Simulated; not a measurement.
## Sensitivity of the G0W0 gap of WO3 (P4/nmm)

Aim: change settings of a G0W0 run on WO3 (P4/nmm) and see what moves.

Program: an electronic-structure code. Level of theory: G0W0 on LDA, plane waves, PAW. Results are calculated unless marked as measured.

The database entry behind the starting cell lists a temperature of 1200 K, so it need not match the best structure at ambient conditions.

### Step 1. The starting structure

It takes space group P4/nmm (No. 129, tetragonal). Conventional cell: a = 5.303 Å, b = 5.303 Å, c = 3.935 Å, α = 90.00°, β = 90.00°, γ = 90.00°. Nearest to W lie 6 O at 1.73 to 2.21 Å. O has 2 W at 1.89 Å nearest. Nearest to O lie 2 W at 1.73 to 2.21 Å. Farther neighbours and most contacts between anions are not listed.

The cell and positions come from the Crystallography Open Database and are kept as given unless a step says otherwise. Spin-orbit coupling is left out unless a step names it. The default PAW set here is soft_2. Its files were made with PBE.

### Step 2. The base run: 4×4×4 mesh, 163 empty bands, screening to 75 eV

Now the one-shot GW correction: screening in the RPA, then the self-energy of the levels asked for.

The input, input.yaml:

```yaml
crystal:
  lattice:
    - [5.3031, 0.0, 0.0]
    - [0.0, 5.3031, 0.0]
    - [0.0, 0.0, 3.9348]
  atoms:
    - { symbol: W, position: [0.5, 0.0, 0.9336] }
    - { symbol: W, position: [0.0, 0.5, 0.0664] }
    - { symbol: O, position: [0.25, 0.75, 0.0] }
    - { symbol: O, position: [0.75, 0.75, 0.0] }
    - { symbol: O, position: [0.75, 0.25, 0.0] }
    - { symbol: O, position: [0.25, 0.25, 0.0] }
    - { symbol: O, position: [0.5, 0.0, 0.494] }
    - { symbol: O, position: [0.0, 0.5, 0.506] }
kpoints:
  mp_grid: { grid: [4, 4, 4] }
hamiltonian:
  xc: lda
scf:
  occupations: { method: fixed }
gw:
  n_empty_bands: 163
  ecut_chi: 75
  qp_bands: [v2, c2]
  qp_kpoints: band_edges
  screening: { model: contour_deformation }
```

Started as:

```bash
$ dft run input.yaml --threads 3 --pin off --max-ram 64512MiB --backend cuda --events-out ev --progress --plain --runs-dir out --devices 1 --max-vram 24GiB  # rebuilt from the run's record
```

Numbers of over 12 decimals in the logs are rounded to 6 here.

What it wrote:

```text
GPUs: using 1 of 1 available (devices: 1).
Engine: dft, x86_64-unknown-linux-gnu
Pseudopotentials: kind: paw
Pseudopotential: W, paw, valence charge 14, recommended cutoff 420 eV (normal), W.paw
Pseudopotential: O, paw, valence charge 6, recommended cutoff 420 eV (normal), O.paw
Functional definition: SPW92
  exchange = slater_x
  correlation = pw_c
device memory: the entry about to start is reckoned to put 1.6 GiB on a device that reports 66.9 GiB free (of which the cap on the GPU budget leaves the run 24.0 GiB)
GPU FFT provider: cuFFT
GPU libraries: cuBLAS 13.8.1, cuFFT 12.4.0, cuSOLVER 12.3.2
Crystal: 8 atoms, lattice volume = 110.658 Å³
Basis set: ecut = 420 eV, 2141 PW (Γ)
Bands: 40, of which v1, the nominal top of the filled ones, is band 32 counted from 1 (31 counted from 0)
Symmetry: 16 space group operations
Space group: P4/nmm (ITA 129), of the structure as read, at distance tolerance 4.8e-5 Å
k-points: 18 of 64
Non-local potential: W, projectors of the file, l = 0: 3, l = 1: 2, l = 2: 2, l = 3: 1
Non-local potential: O, projectors of the file, l = 0: 2, l = 1: 2, l = 2: 1
PAW form: soft (Blöchl's): semilocal exchange-correlation on the pseudo side does not see the compensation charge
PAW frozen core: W, regenerated for the run's functional, and the local potential with it (the file was generated under x = pbe(κ = 0.804, μ = 0.219515), c = pbe(β = 0.066725))
PAW frozen core: O, regenerated for the run's functional, and the local potential with it (the file was generated under x = pbe(κ = 0.804, μ = 0.219515), c = pbe(β = 0.066725))
PAW one-centre angular grid: W, 590 points (default); XC on 64 Gauss nodes
PAW one-centre angular grid: O, 110 points (default); XC on 64 Gauss nodes
Initial density: superposition of atomic densities (neutral atoms: chi_scale 0, normalization atom), corrected by the library's trained network
Initial wavefunctions: pseudopotential atomic-orbital guess
GPU buffer pool allocated for 34992 grid points (all kernels)
GPU transforms: local potential and band sums: pruned to the plane-wave sphere, on 36×36×27
Functional: x = slater, c = lda
SCF iter   1: F=—  HF=-23593.489185 eV  |F-HF|=—  |Δ(HF+E_count)|=         —  Δρ=1.90e-2  dr2=3.90e-1  ethr=1.77e-3  ⟨swp⟩=4.8  Hψ=2593  notcnv=0  defer=98
preconditioner: auto → Resta (q_TF=auto, 2.490 Å⁻¹)  ε∞=5.7  [insulator: Δε(μ)=0.213 eV  Ē_g=11.304 eV  n_scr=30 (ndim 8)  ℏωp=24.5 eV  f_vac=0.199  ε∞_Penn≈5.7]
SCF iter   2: F=—  HF=-23593.414147 eV  |F-HF|=—  |Δ(HF+E_count)|=   7.50e-2  Δρ=7.14e-3  dr2=4.18e-2  ethr=6.09e-4  ⟨swp⟩=2.0  Hψ=1221  notcnv=0  defer=101
SCF iter   3: F=—  HF=-23593.405369 eV  |F-HF|=—  |Δ(HF+E_count)|=   8.78e-3  Δρ=2.26e-3  dr2=3.57e-3  ethr=6.53e-5  ⟨swp⟩=2.0  Hψ=1051  notcnv=0  defer=105
[...]
E_vxc        = -1026.755866  (∫ρ·V_xc dr)
  E_paw        = -17500.461813  (= ΣΔE_a)
  E_vpaw       = -478.638559  (= ΣTr[D̂ρ^β])
  E_aug_tail   = 0.015078  (compensation charges beyond the density's cutoff)
  E_ewald      = -3911.714148
  E_core_change = 1.147835  (= ΣΔE_core)
  E_smearing   = -0.000000  (= −TS)
  E_closure    = 0.000000  (closes the sum)
  Σ components = -23593.404395   (vs F -23593.404395, Δ=0.00e0)
--- Band table (eV; the first three rows and the last of 18) ---
  k-point 0: bands = [... 28 lower, 4.5814, 4.6645, 4.6645, 5.8208, 6.3448, 7.3671, 7.3671, 10.7594, ... 4 higher]
  k-point 1: bands = [... 28 lower, 4.6465, 4.8331, 4.8331, 5.8251, 6.3518, 8.5945, 8.5945, 11.0510, ... 4 higher]
  k-point 2: bands = [... 28 lower, 4.6568, 5.4699, 5.4699, 5.8283, 6.3579, 9.7023, 9.7023, 11.2276, ... 4 higher]
  k-point 17: bands = [... 28 lower, 3.9565, 3.9565, 5.4428, 5.4428, 9.7279, 9.7279, 9.8790, 9.8790, ... 4 higher]
--- G₀W₀: contour deformation, 8 samples at zero and on the imaginary axis and 1 off it, 64 q-points, 163 empty bands' worth ---
  eigenvalues of the whole cell's RPA ε∞ on this k-mesh (on a slab, of 1 + 4πα/V) = 4.7263, 9.3092, 9.3092; static W/v taken at q = 0 is 0.138806
  bands read: the sum over 195 bands ends inside a degenerate multiplet in 11 slots, whose members it reads at an even weight; the widest, k=1: bands 195 to 196 (counted from 1) at 1/2 each
  gw.qp_kpoints: band_edges: 11 of 18 stored k-points solved, in 1 pass; an edge of the gap read off the rows below is read off those points alone
    valence top: of the k-points left out ik 10 came nearest to being solved in a further pass, in band 32 (counted from 1, as in the quasiparticle table): it holds the edge there only if its correction is more favourable than any solved in that band by at least 0.652 eV; those differ by 0.107 eV
    conduction bottom: of the k-points left out ik 12 came nearest to being solved in a further pass, in band 33 (counted from 1, as in the quasiparticle table): it holds the edge there only if its correction is more favourable than any solved in that band by at least 1.685 eV; those differ by 0.237 eV
    ik  band        ε_KS         Σx   Σc(E_QP)       V_xc       Z   E_QP_lin       E_QP  E_QP is
     0    31      4.6645   -25.8222     4.6892   -21.2424  0.6999     4.7734     4.7738  root
     0    32      5.8208   -26.3442     4.8597   -21.6371  0.7044     5.9728     5.9734  root
     0    33      6.3448   -15.5032    -3.8809   -20.5007  0.7779     7.4972     7.4614  root
     0    34      7.3671   -15.5329    -3.8131   -20.5665  0.7676     8.6363     8.5875  root
     1    31      4.8331   -25.5409     4.8336   -20.7294  0.6980     4.8552     4.8552  root
     1    32      5.8251   -26.3592     4.8658   -21.6459  0.7044     5.9771     5.9776  root
     1    33      6.3518   -15.4867    -3.8894   -20.4930  0.7778     7.5047     7.4688  root
     1    34      8.5945   -16.5338    -3.9737   -21.7934  0.7485     9.9448     9.8803  root
[...]
17    31      5.4428   -26.2231     4.8249   -21.4671  0.7057     5.5116     5.5118  root
    17    32      5.4428   -26.2231     4.8249   -21.4671  0.7057     5.5116     5.5118  root
    17    33      9.7279   -17.1731    -4.4307   -22.9577  0.7267    11.1689    11.0818  root
    17    34      9.7279   -17.1731    -4.4307   -22.9577  0.7267    11.1689    11.0818  root
[key lines of the parts left out:]
SCF converged after 8 iterations
Free energy (F): -23593.404395 eV
Fermi energy:    5.828319 eV
```

The job ended after 11 s (1 × NVIDIA H100 80GB HBM3 (shared by 3 runs) with 3 threads of AMD EPYC 7R13 (Zen 3), shared host; peak memory 1.3 GiB).

In the SCF lines HF is the Harris–Foulkes energy and dr2 the Hartree energy of the density residual, in eV; the loop may stop once dr2 is under the threshold and the program's other checks hold. Hψ counts applications of the Hamiltonian.

This step gave:

* bands summed: 195
* RPA ε∞ on this mesh (eigenvalues): 4.726, 9.309, 9.309
* plane waves in the screening matrix: 161
* q-points in the mesh: 64
* G0W0 gap on the mesh: 1.479 eV
* k of the valence top: 0, 0, -0.5
* k of the conduction bottom: 0, 0, 0
* starting gap on the mesh: 0.5165 eV
* Z at the valence top: 0.7044
* Z at the conduction bottom: 0.7779
* least direct G0W0 gap on the computed points: 1.488 eV

The gap on the mesh goes from 0.52 eV to 1.48 eV, a correction of +0.96 eV. Between the two edge states, bare exchange in place of the xc potential would open the gap by 9.71 eV, and correlation takes back 8.75 eV.

### Step 3. Variant: wider window of levels

Changes to input.yaml since step 2:

```diff
@@ -21,6 +21,6 @@
 gw:
-  n_empty_bands: 163
-  ecut_chi: 75
-  qp_bands: [v2, c2]
-  qp_kpoints: band_edges
+  n_empty_bands: 251
+  ecut_chi: 100
+  qp_bands: [v6, c4]
+  qp_kpoints: [[0, 0, 0]]
   screening: { model: contour_deformation }
```

What it wrote:

```text
GPUs: using 1 of 1 available (devices: 1).
[...]
GPU FFT provider: cuFFT
GPU libraries: cuBLAS 13.8.1, cuFFT 12.4.0, cuSOLVER 12.3.2
Crystal: 8 atoms, lattice volume = 110.658 Å³
Basis set: ecut = 420 eV, 2141 PW (Γ)
Bands: 40, of which v1, the nominal top of the filled ones, is band 32 counted from 1 (31 counted from 0)
Symmetry: 16 space group operations
[...]
k-points: 18 of 64
[...]
GPU buffer pool allocated for 34992 grid points (all kernels)
[...]
SCF iter   1: F=—  HF=-23593.489185 eV  |F-HF|=—  |Δ(HF+E_count)|=         —  Δρ=1.90e-2  dr2=3.90e-1  ethr=1.77e-3  ⟨swp⟩=4.8  Hψ=2593  notcnv=0  defer=98
[...]
SCF iter   8: F=-23593.404395 eV  HF=-23593.404395 eV  |F-HF|=4.51e-8  |Δ(HF+E_count)|=   1.31e-6  Δρ=5.96e-6  dr2=4.17e-8  ethr=1.56e-10  ⟨swp⟩=9.3  Hψ=2854  notcnv=0
SCF 1 converged in 8 iterations: F = -23593.404395 eV  dr2 = 4.17e-8
[...]
NSCF: frozen V_eff on 18 k-points
[...]
G₀W₀ screening: q 1/18
[... further progress lines ...]
SCF converged after 8 iterations
Free energy (F): -23593.404395 eV
[...]
Internal energy: -23593.404395 eV  (E = F + TS)
E sigma→0 (E₀):  -23593.404395 eV
Fermi energy:    5.828319 eV
[...]
--- Band table (eV; the first three rows and the last of 18) ---
  k-point 0: bands = [... 28 lower, 4.5814, 4.6645, 4.6645, 5.8208, 6.3448, 7.3671, 7.3671, 10.7594, ... 4 higher]
  k-point 1: bands = [... 28 lower, 4.6465, 4.8331, 4.8331, 5.8251, 6.3518, 8.5945, 8.5945, 11.0510, ... 4 higher]
  k-point 2: bands = [... 28 lower, 4.6568, 5.4699, 5.4699, 5.8283, 6.3579, 9.7023, 9.7023, 11.2276, ... 4 higher]
  k-point 17: bands = [... 28 lower, 3.9565, 3.9565, 5.4428, 5.4428, 9.7279, 9.7279, 9.8790, 9.8790, ... 4 higher]
[...]
0    27      4.1648   -25.7772     4.8845   -20.7433  0.6923     4.0146     4.0154  root
     0    28      4.2450   -26.6558     4.7264   -21.8577  0.7038     4.1731     4.1733  root
     0    29      4.5814   -25.4171     4.8446   -20.4754  0.6909     4.4840     4.4843  root
     0    30      4.6645   -25.8222     4.5623   -21.2424  0.6961     4.6470     4.6470  root
     0    31      4.6645   -25.8222     4.5623   -21.2424  0.6961     4.6470     4.6470  root
     0    32      5.8208   -26.3442     4.7303   -21.6371  0.7004     5.8440     5.8440  root
     0    33      6.3448   -15.5032    -4.0256   -20.5007  0.7755     7.3413     7.3167  root
     0    34      7.3671   -15.5329    -3.9408   -20.5665  0.7652     8.4957     8.4599  root
     0    35      7.3671   -15.5329    -3.9408   -20.5665  0.7652     8.4957     8.4599  root
     0    36     10.7594   -16.9141    -4.7823   -22.9568  0.7737    12.0782    12.0198  root
```

The job ended after 18 s (1 × NVIDIA H100 80GB HBM3 (shared by 3 runs) with 3 threads; peak memory 1.4 GiB; 34 s of CPU time).

The G0W0 gap over the points asked for is 1.473 eV.

Absolute levels on the run's own zero. QP, by row:

```csv
k index,band,KS (eV),Sigma_x (eV),Sigma_c (eV),Vxc (eV),Z,QP linearised (eV),QP (eV),source,doubts
0,27,4.165,-25.78,4.885,-20.74,0.6923,4.015,4.015,root,
0,28,4.245,-26.66,4.726,-21.86,0.7038,4.173,4.173,root,
0,29,4.581,-25.42,4.845,-20.48,0.6909,4.484,4.484,root,
0,30,4.665,-25.82,4.562,-21.24,0.6961,4.647,4.647,root,
0,31,4.665,-25.82,4.562,-21.24,0.6961,4.647,4.647,root,
0,32,5.821,-26.34,4.73,-21.64,0.7004,5.844,5.844,root,
0,33,6.345,-15.5,-4.026,-20.5,0.7755,7.341,7.317,root,
0,34,7.367,-15.53,-3.941,-20.57,0.7652,8.496,8.46,root,
0,35,7.367,-15.53,-3.941,-20.57,0.7652,8.496,8.46,root,
0,36,10.76,-16.91,-4.782,-22.96,0.7737,12.08,12.02,root,
```

Against the base:

```
              setting        base      variant
          empty bands         163          251
screening cutoff (eV)          75          100
         levels asked    v2 to c2     v6 to c4
         points asked  band edges  [[0, 0, 0]]
```

| quantity | variant | base |
| --- | --- | --- |
| least direct G0W0 gap on the computed points | 1.473 | 1.488 |

### Step 4. Outcome

```
base                   : 1.48 eV, 11 s
wider window of levels : 1.47 eV (at Γ alone), 18 s
```

What this shows: Wider window of levels: the direct gap at Γ is 1.47 eV. The variant differs from the base in empty bands, screening cutoff, levels asked and points asked together, so the change can't be laid to one of them. All runs here use a coarse mesh and modest cutoffs; they test settings and are not final values. The 4×4×4 mesh is coarse for this cell (its supercell is 16 Å along the shortest edge). The RPA ε∞ on it, from the LDA start, is 4.73 and 9.31; such meshes misread the long-range screening, most where the gap is narrow. The many-body steps are scalar-relativistic: spin-orbit coupling is not in them.

[Paths, hosts, dates, memory and timing lines, banners, echoed tables and standing remarks are left out of the program output.]

[Logs are printed without paths, hosts, clocks, repeated set-up lines and the standing remarks that a program may print on its own settings, such as how far it seeks lower states.]

[Runs of the session that timed out or met a known fault of the program may be left out.]

[Cells called generated may have been cut or substituted from an entry of the Crystallography Open Database or the Materials Project.]

[Hosts, paths, dates, database ids (printed as entryN), source tags and the programs' standing remarks are cut or masked in the printed files.]
